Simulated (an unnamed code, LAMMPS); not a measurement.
# Ionic liquid Pyr13+ triflate with water at 450 K (143 atoms): cheaper and dearer calculations compared

Aim: see how far forces, energy, pressure and gap of ionic liquid Pyr13+ triflate with water at 450 K (143 atoms) move when the settings change, and what each change costs. A setting counts as converged where the r.m.s. difference of forces stays under 1 % of the r.m.s. force.

Main program and level: unnamed code; Kohn-Sham DFT, PBE+D3(BJ), PAW (set soft_2), plane waves.

Most raw output is cut from this account.

## (1) The starting structure

The cell holds 143 atoms: 36 C, 4 N, 74 H, 13 O, 4 S and 12 F. Its edges and angles: a = 11.389 Å, b = 11.389 Å, c = 11.389 Å, α = 90.0°, β = 90.0°, γ = 90.0°. 4 Pyr13+, 4 triflate, 1 H2O placed at random, at 1.27 g/cm³; overlaps pushed apart, then 10 ps at 700 K with MMFF94 bonds, angles, torsions, charges and radii (Halgren, J. Comput. Chem. 17, 490 (1996)) in harmonic and 12-6 forms; SPC/E water (Berendsen, Grigera and Straatsma, J. Phys. Chem. 91, 6269 (1987)); charges of ions scaled by 0.8. Snapshot after 30 ps at 450 K and fixed volume.

Before any run, some limits are plain. The network of contacts between molecules at the start is that of the classical potential that made the cell, and needn't be the one that DFT or experiment would give. The density was typed from a rule of thumb and may lie off the real one at this temperature. Only the Γ point is sampled, in a cell whose shortest periodic width is 11 Å.

## (2) The classical run that made the cell

A classical potential makes the cell, at a small fraction of what the same run would cost in DFT.

This step: classical MD, MMFF94 bonds, angles, torsions, charges and radii (Halgren, J. Comput. Chem. 17, 490 (1996)) in harmonic and 12-6 forms; SPC/E water (Berendsen, Grigera and Straatsma, J. Phys. Chem. 91, 6269 (1987)); charges of ions scaled by 0.8 (LAMMPS 22 Jul 2025 - Update 4).

Contents of in.lmp:

```
# ionic liquid Pyr13+ triflate with water
units real
atom_style full
boundary p p p
bond_style harmonic
angle_style harmonic
dihedral_style opls
improper_style harmonic
special_bonds lj 0 0 0.5 coul 0 0 0.75
read_data data.lmp
neigh_modify delay 0 every 1 check yes one 4000
comm_modify cutoff 12.0
timestep 0.5
thermo_style custom step time temp pe press density
thermo_modify norm yes
# push overlapping molecules apart
pair_style soft 2.6
pair_coeff * * 0.0
variable a equal ramp(1,60)
fix ad all adapt 1 pair soft a * * v_a
velocity all create 700 63644 mom yes dist gaussian
fix lim all nve/limit 0.03
fix lan all langevin 700 700 50 63645 zero yes
thermo 1000
run 3000 post no
unfix ad
pair_style lj/cut/coul/long 9.0
pair_modify mix arithmetic tail yes
pair_coeff 1 1 0.0678 3.3680   # C
pair_coeff 2 2 0.0721 3.3270   # N
pair_coeff 3 3 0.0216 2.5400   # H
pair_coeff 4 4 0.0763 3.0960   # O
pair_coeff 5 5 0.2681 3.4180   # S
pair_coeff 6 6 0.0801 2.5590   # F
# [... 21 lines left out ...]
compute msd all msd com yes
thermo 7500
fix md all nvt temp 450 450 100
run 30000 post no
print "== T450: mean square displacement over the hold $(c_msd[4]:%.2f) A^2"
unfix md
uncompute msd
write_dump all custom T450.dump id type xs ys zs modify sort id
```

On the command line:

```bash
lmp -in in.lmp -log none -nocite
```

The input also reads data.lmp (atoms, bonds and types; not printed here).

## (3) Plane-wave single point

The first run fixes the reference, at a cutoff of 420 eV.

Contents of input.yaml:

```yaml
crystal:
  lattice:
    - [11.38923, 0.0, 0.0]
    - [0.0, 11.38923, 0.0]
    - [0.0, 0.0, 11.38923]
  atoms:
    - { symbol: C, position: [0.69, 0.72913, 0.89039] }
    - { symbol: C, position: [0.66266, 0.8195, 0.79687] }
    - { symbol: C, position: [0.6587, 0.94201, 0.8444] }
    - { symbol: "N", position: [0.62002, 0.0329, 0.76682] }
    - { symbol: C, position: [0.70782, 0.05629, 0.67457] }
    - { symbol: C, position: [0.61153, 0.14603, 0.83708] }
    - { symbol: C, position: [0.49422, 0.13823, 0.89487] }
    - { symbol: C, position: [0.42344, 0.04704, 0.82742] }
    - { symbol: C, position: [0.49639, 0.02301, 0.72204] }
    - { symbol: H, position: [0.75231, 0.75055, 0.96013] }
    - { symbol: H, position: [0.70241, 0.64012, 0.85016] }
    - { symbol: H, position: [0.60892, 0.72259, 0.93635] }
    - { symbol: H, position: [0.73519, 0.81172, 0.73569] }
    - { symbol: H, position: [0.57166, 0.7993, 0.75807] }
    - { symbol: H, position: [0.73924, 0.96538, 0.87618] }
    - { symbol: H, position: [0.59921, 0.93159, 0.92175] }
    - { symbol: H, position: [0.78129, 0.07698, 0.72375] }
    - { symbol: H, position: [0.67585, 0.12542, 0.61602] }
    - { symbol: H, position: [0.70643, 0.97977, 0.62222] }
    - { symbol: H, position: [0.63174, 0.20588, 0.77616] }
    - { symbol: H, position: [0.68878, 0.1456, 0.88722] }
    - { symbol: H, position: [0.49629, 0.1084, 0.97928] }
    - { symbol: H, position: [0.44094, 0.21665, 0.90481] }
    - { symbol: H, position: [0.33897, 0.0823, 0.79603] }
    - { symbol: H, position: [0.40754, 0.96526, 0.87827] }
    - { symbol: H, position: [0.48811, 0.10086, 0.66249] }
    - { symbol: H, position: [0.48124, 0.94661, 0.66648] }
    - { symbol: C, position: [0.82585, 0.67837, 0.42136] }
    - { symbol: C, position: [0.77797, 0.61364, 0.31311] }
    - { symbol: C, position: [0.76807, 0.48199, 0.34814] }
    - { symbol: "N", position: [0.70142, 0.40642, 0.26185] }
    - { symbol: C, position: [0.57552, 0.4329, 0.28589] }
    [... 105 atom lines left out ...]
    - { symbol: F, position: [0.56444, 0.82619, 0.51738] }
    - { symbol: F, position: [0.51899, 0.73562, 0.35029] }
    - { symbol: F, position: [0.38874, 0.84978, 0.44451] }
    - { symbol: O, position: [0.91465, 0.1665, 0.89836] }
    - { symbol: H, position: [0.9544, 0.22848, 0.94619] }
    - { symbol: H, position: [0.96456, 0.14663, 0.82891] }
kpoints:
  mp_grid: { grid: [1, 1, 1] }
hamiltonian:
  xc: pbe
  dispersion: d3bj
scf:
  occupations: { method: fixed }
output:
  forces: true
  stress: true
  populations: true
  dos:
    method: { smearing: { sigma: 0.1 } }
    de: 0.1
    projected: { site_lists: { C: [C], F: [F], H: [H], "N": ["N"], O: [O] } }
  eigenvalues: true
  write_density: true
  write_potential: true
  volumetric_format: npy
  elf: true
```

On the command line:

```bash
dft run input.yaml --threads 8 --pin off --max-ram 15872MiB --backend cpu --events-out ev --progress --plain --runs-dir out
```

Wall time 4.3 s (8 threads of AMD EPYC 9R45, shared host); peak memory 2 GiB; 30 s of CPU time.

The program notes that the exchange-correlation potential is rough where the density is thin.

Read from the output:

```yaml
free_energy: -32430.5231 eV
free_energy_per_atom: -226.7869 eV/atom
scf_cycles: 10
pressure: 3.67 GPa
r_m_s_force_component: 1.152 eV/Å
longest_force: 5.718 eV/Å
fermi_energy: -0.1181 eV
spacing_of_highest_filled_and_lowest_empty_level: 4.686 eV
spilling_of_the_projection: 0.01445
```

The r.m.s. force component of 1.2 eV/Å and the pressure of 3.7 GPa set the scale for the differences below.

## (4) Spin polarised

Spin is switched on, but no starting moments are typed.

input.yaml, the sections that differ from step 3:

```yaml
scf:
  occupations: { method: fixed }
  lower_state_search: "off"
output:
  forces: true
  stress: true
  populations: true
  dos:
    method: { smearing: { sigma: 0.08 } }
    de: 0.1
    projected: { site_lists: { C: [C], F: [F], H: [H], "N": ["N"], O: [O] } }
  eigenvalues: true
magnetization:
  spin_polarized: true
# crystal, kpoints, hamiltonian: as in step 3
```

It took 4.8 s on 8 threads; peak memory 2.3 GiB.

The program notes that spin was on with no starting moments.

Keys that differ from the reference: magnetization.spin_polarized = true and scf.lower_state_search = "off".

Forces differ from the reference by 0.017 meV/Å r.m.s., 0.0014 % of their size. The run ended on the unpolarised solution; from a start without moments that doesn't show that none is preferred.

Numbers from this run:

- free energy: -32430.5231 eV
- free energy per atom: -226.7869 eV/atom
- SCF cycles: 12
- pressure: 3.67 GPa
- r.m.s. force component: 1.152 eV/Å
- longest force: 5.718 eV/Å
- Fermi energy: -0.1182 eV
- gap (highest filled to lowest empty level): 4.686 eV
- spilling of the projection: 0.01445

Length of the force by element and coordination:

| element | coordination | atoms | mean length of the force (eV/Å) | spread | least | most |
| --- | --- | --- | --- | --- | --- | --- |
| C | all | 36 | 2.31 | 1.05 | 0.613 | 4.95 |
| F | all | 12 | 1.01 | 0.473 | 0.368 | 2.02 |
| H | all | 74 | 1.34 | 0.875 | 0.248 | 4.17 |
| N | all | 4 | 3.01 | 0.916 | 2.02 | 4.43 |
| O | all | 13 | 1.61 | 0.837 | 0.234 | 3.75 |
| O | 1 | 12 | 1.73 | 0.766 | 0.575 | 3.75 |
| O | 2 | 1 | 0.234 | 0 | 0.234 | 0.234 |
| S | all | 4 | 3.15 | 1.61 | 1.54 | 5.72 |

Löwdin charges by element and coordination (they lack the spilled electrons, 0.043 e an atom on average):

```
element  coordination  atoms  mean charge (e)  spread   least    most
      C           all     36           -0.176   0.298  -0.502   0.643
      F           all     12           -0.228  0.0256  -0.268  -0.182
      H           all     74            0.212  0.0351   0.159   0.386
      N           all      4            0.122  0.0132   0.108   0.140
      O           all     13           -0.789  0.0132  -0.804  -0.751
      O             1     12           -0.792  0.0078  -0.804  -0.776
      O             2      1           -0.751       0  -0.751  -0.751
      S           all      4             2.32  0.0159    2.30    2.34
```

States in the cell by windows of 1 eV, zero at the Fermi level; the larger projections on atomic orbitals stand beside the total:

| from (eV) | to (eV) | total up | total down | C p | H s | O p | F p | C s |
| --- | --- | --- | --- | --- | --- | --- | --- | --- |
| -14 | -13 | 5.3 | 5.3 | 1.1 | 2.0 | 0.0 | 0.3 | 5.3 |
| -13 | -12 | 6.7 | 6.7 | 1.2 | 2.0 | 0.1 | 1.9 | 4.7 |
| -12 | -11 | 4.7 | 4.7 | 1.3 | 2.0 | 0.0 | 0.6 | 3.9 |
| -11 | -10 | 3.8 | 3.8 | 2.0 | 1.1 | 0.2 | 1.6 | 1.1 |
| -10 | -9 | 10.9 | 10.9 | 6.1 | 3.4 | 0.3 | 5.0 | 3.7 |
| -9 | -8 | 10.8 | 10.8 | 6.1 | 3.1 | 0.1 | 7.6 | 2.5 |
| -8 | -7 | 11.3 | 11.3 | 8.7 | 3.6 | 2.8 | 1.4 | 1.0 |
| -7 | -6 | 11.3 | 11.3 | 10.4 | 4.6 | 1.5 | 3.1 | 0.6 |
| -6 | -5 | 24.9 | 24.9 | 12.0 | 5.4 | 8.7 | 16.9 | 0.3 |
| -5 | -4 | 25.4 | 25.4 | 17.8 | 7.5 | 3.8 | 17.4 | 0.2 |
| -4 | -3 | 21.2 | 21.2 | 23.9 | 9.1 | 0.6 | 6.3 | 0.2 |
| -3 | -2 | 20.2 | 20.2 | 14.0 | 8.9 | 15.3 | 0.3 | 0.2 |
| -2 | -1 | 13.0 | 13.0 | 3.0 | 1.6 | 18.2 | 1.5 | 0.6 |
| -1 | 0 | 4.9 | 4.9 | 0.2 | 0.0 | 9.1 | 0.1 | 0.1 |
| 0 | 1 | 1.3 | 1.3 | 0.0 | 0.0 | 2.6 | 0.0 | 0.0 |
| 1 | 4 | 0.0 | 0.0 | 0.0 | 0.0 | 0.0 | 0.0 | 0.0 |
| 4 | 5 | 1.0 | 1.0 | 0.2 | 0.7 | 0.0 | 0.0 | 0.4 |

The curve was stored every 0.10 eV, coarse against its broadening of 0.08 eV, so these counts are rough.

With fixed occupations the program's Fermi level is the highest filled level; weight inside the gap is the broadening of levels at its edges.

Between -26 and -14 eV lie 63 more states.

Not all projections were asked for or kept, so they needn't add up to the total.

The levels nearest the highest filled one (over half full), pooled over k-points and spins:

```
level less the highest filled one (eV)  occupation
                                -0.208           1
                                -0.208           1
                               -0.0169           1
                               -0.0169           1
                                     0           1
                                     0           1
                                  4.69           0
                                  4.69           0
                                  5.15           0
                                  5.15           0
                                  5.22           0
                                  5.22           0
```

## (5) JTH PAW set (1500 eV)

The potentials are swapped, which tests an error that a higher cutoff doesn't remove. Both sets freeze the same number of core electrons. Besides, the cutoff goes from 420 to 1500 eV.

This step: Kohn-Sham DFT, PBE+D3(BJ), PAW (jth set), plane waves (unnamed code).

Changes to input.yaml since step 4:

```diff
@@ -12,5 +12,5 @@
   dispersion: d3bj
+  pseudopotentials: { kind: paw, source: jth }
 scf:
   occupations: { method: fixed }
-  lower_state_search: "off"
 output:
@@ -24,3 +24 @@
   eigenvalues: true
-magnetization:
-  spin_polarized: true
```

Elapsed: 37 s, on 8 threads; peak memory 15 GiB; 4.6 min of CPU time.

The program notes that it cut back its work space to fit the memory limit. Further notices: radial quadrature taken.

Keys that differ from the reference: hamiltonian.pseudopotentials.kind = "paw" and hamiltonian.pseudopotentials.source = "jth".

Forces differ from the reference by 33 meV/Å r.m.s., 2.9 % of their size; the pressure by -0.048 GPa and the gap by +0.010 eV. It took 37 s and 13 cycles; the reference's time can't be set against it, since the two runs asked for unlike analyses.

## (6) Functional PBEsol+D3(BJ)

PBEsol restores the gradient expansion of exchange for slowly varying densities and usually gives shorter bonds in solids than PBE. Besides, the parameters of the dispersion term change with the functional.

This step: Kohn-Sham DFT, PBEsol+D3(BJ), PAW (set soft_2), plane waves (unnamed code).

Changes to input.yaml since step 5:

```diff
@@ -10,5 +10,4 @@
 hamiltonian:
-  xc: pbe
+  xc: pbesol
   dispersion: d3bj
-  pseudopotentials: { kind: paw, source: jth }
 scf:
```

Wall time 3.9 s (8 threads); peak memory 2 GiB.

Forces differ from the reference by 152 meV/Å r.m.s., 13 % of their size; the pressure by -0.85 GPa and the gap by +0.072 eV.

## (7) Functional RPBE+D3(BJ)

This functional strengthens the gradient correction of exchange, which tends to weaken binding against PBE. Besides, the parameters of the dispersion term change with the functional.

This step: Kohn-Sham DFT, RPBE+D3(BJ), PAW (set soft_2), plane waves (unnamed code).

Changes to input.yaml since step 6:

```diff
@@ -10,3 +10,3 @@
 hamiltonian:
-  xc: pbesol
+  xc: rpbe
   dispersion: d3bj
@@ -19,3 +19,3 @@
   dos:
-    method: { smearing: { sigma: 0.08 } }
+    method: { smearing: { sigma: 0.1 } }
     de: 0.1
```

It took 4 s on 8 threads; peak memory 2 GiB; 28 s of CPU time.

Forces differ from the reference by 82 meV/Å r.m.s., 7.1 % of their size; the pressure by +0.28 GPa and the gap by -0.035 eV.

## (8) Functional LDA (no dispersion)

LDA has no gradient correction and tends to overbind. Besides, the dispersion term is dropped.

This step: Kohn-Sham DFT, LDA, PAW (set soft_2), plane waves (unnamed code).

Changes to input.yaml since step 7:

```diff
@@ -10,4 +10,3 @@
 hamiltonian:
-  xc: rpbe
-  dispersion: d3bj
+  xc: lda
 scf:
@@ -19,3 +18,3 @@
   dos:
-    method: { smearing: { sigma: 0.1 } }
+    method: { smearing: { sigma: 0.15 } }
     de: 0.1
```

Run time: 4 s. Hardware: 8 threads; peak memory 1.8 GiB; 27 s of CPU time.

Keys that differ from the reference: hamiltonian.dispersion removed and hamiltonian.xc = "lda".

Forces differ from the reference by 305 meV/Å r.m.s., 27 % of their size; the pressure by -2.4 GPa and the gap by -0.11 eV.

## (9) Cutoff 500 eV

The basis is enlarged, to see how much basis error the reference still holds. It goes from 420 to 500 eV.

This step: Kohn-Sham DFT, PBE+D3(BJ), PAW (set soft_2), plane waves (unnamed code).

Changes to input.yaml since step 8:

```diff
@@ -10,3 +10,4 @@
 hamiltonian:
-  xc: lda
+  xc: pbe
+  dispersion: d3bj
 scf:
@@ -16,3 +17,3 @@
   stress: true
-  populations: true
+  populations: intrinsic
   dos:
@@ -22 +23,3 @@
   eigenvalues: true
+basis:
+  ecutwfc: "500 eV"
```

Elapsed: 4.8 s, on 8 threads; peak memory 2.5 GiB.

Forces differ from the reference by 4.5 meV/Å r.m.s., 0.39 % of their size, within a tolerance of 1 %; the energy by -2.9 meV/atom.

## (10) Cutoff 200 eV

A lower cutoff means fewer plane waves; the question is what that does to the forces. It goes from 420 to 200 eV.

Changes to input.yaml since step 9:

```diff
@@ -17,5 +17,5 @@
   stress: true
-  populations: intrinsic
+  populations: true
   dos:
-    method: { smearing: { sigma: 0.15 } }
+    method: { smearing: { sigma: 0.1 } }
     de: 0.1
@@ -24,2 +24,2 @@
 basis:
-  ecutwfc: "500 eV"
+  ecutwfc: "200 eV"
```

It took 1.9 s on 8 threads; peak memory 0.94 GiB; 13 s of CPU time.

The program notes that the cutoff lies under the one recommended for these potentials.

Forces differ from the reference by 545 meV/Å r.m.s., 47 % of their size, far over a tolerance of 1 %; the energy by +2167 meV/atom, the pressure by +2.1 GPa and the gap by -0.14 eV. The setting is coarser than the default on purpose.

## (11) Support functions high

With localised support functions most steps grow linearly with size, though the diagonalisation grows faster unless the density matrix is cut; this run measures error and cost at this size. Besides, the program derives a nominal cutoff of 795 eV for this run, against the reference's 420.

This step: Kohn-Sham DFT, PBE+D3(BJ), PAW (set soft_2), localised support functions (high) (unnamed code).

input.yaml, the sections that differ from step 10:

```yaml
scf:
  occupations: { method: fixed }
  eigensolver: { kind: { support_functions: { accuracy: high } } }
  max_iter: 150
output:
  forces: true
  stress: true
  populations: true
  dos:
    method: { smearing: { sigma: 0.08 } }
    de: 0.1
    projected: { site_lists: { C: [C], F: [F], H: [H], "N": ["N"], O: [O] } }
  eigenvalues: true
# crystal, kpoints, hamiltonian: as in step 10
# basis: removed
```

The job ended after 2.7 min (8 threads; peak memory 13 GiB; 20 min of CPU time).

The program notes that the band table was not solved further than the SCF left it and it switched symmetry off.

Keys that differ from the reference: support_functions.accuracy = "high" and scf.max_iter = 150.

Forces differ from the reference by 5.9 meV/Å r.m.s., 0.51 % of their size, within a tolerance of 1 %; the energy by -4.5 meV/atom and the pressure by -0.033 GPa. It took 2.7 min and 19 cycles; the reference's time can't be set against it, since the two runs asked for unlike analyses.

## (12) What each setting buys

Differences are against the plane-wave reference (Kohn-Sham DFT, PBE+D3(BJ), PAW (set soft_2), plane waves), whose r.m.s. force component is 1.15 eV/Å. Energies are set beside the reference only for runs with its functional, potentials and electron count. The program adds a Pulay correction for the finite basis to its stress, so pressure follows the cutoff otherwise than in a code without one. Times are for 8 threads of AMD EPYC 9R45, shared host. The reference's time includes ELF and grids, which some other runs skip.

```csv
run,"Δ force, r.m.s. (meV/Å)",share of r.m.s. force (%),Δ energy (meV/atom),Δ pressure (GPa),Δ gap (eV),cycles,time,host memory (GiB)
reference,-,-,-,-,-,10,4.3 s,2.0
spin polarised §,0.017,0.0014,0,0,0,12,4.8 s,2.3
JTH PAW set (1500 eV),33.1,2.87,-,-0.0483,0.0102,13,37 s,15
functional PBEsol+D3(BJ),152,13.2,-,-0.849,0.0725,10,3.9 s,2.0
functional RPBE+D3(BJ),82.3,7.14,-,0.281,-0.0355,10,4 s,2.0
functional LDA (no dispersion),305,26.5,-,-2.43,-0.107,11,4 s,1.8
cutoff 500 eV,4.50,0.391,-2.90,-0.013,2.0e-4,10,4.8 s,2.5
cutoff 200 eV,545,47.3,2167,2.09,-0.136,11,1.9 s,0.94
support functions high,5.92,0.514,-4.48,-0.0332,1.0e-4,19,2.7 min,13
```

§ No starting moments were typed, so this run doesn't test for magnetism.

(Part 1 of 2 ends here.)

[Logs are printed without paths, hosts, clocks, repeated set-up lines and the standing remarks that a program may print on its own settings, such as how far it seeks lower states.]

[Hosts, paths, dates, database ids (printed as entryN), source tags and the programs' standing remarks are cut or masked in the printed files.]

[The MMFF94 radii named for the starting cell were scaled by 0.96; in molecules described by MMFF94, hydrogen bound to N, O or S took a small fixed 12-6 site in their place.]
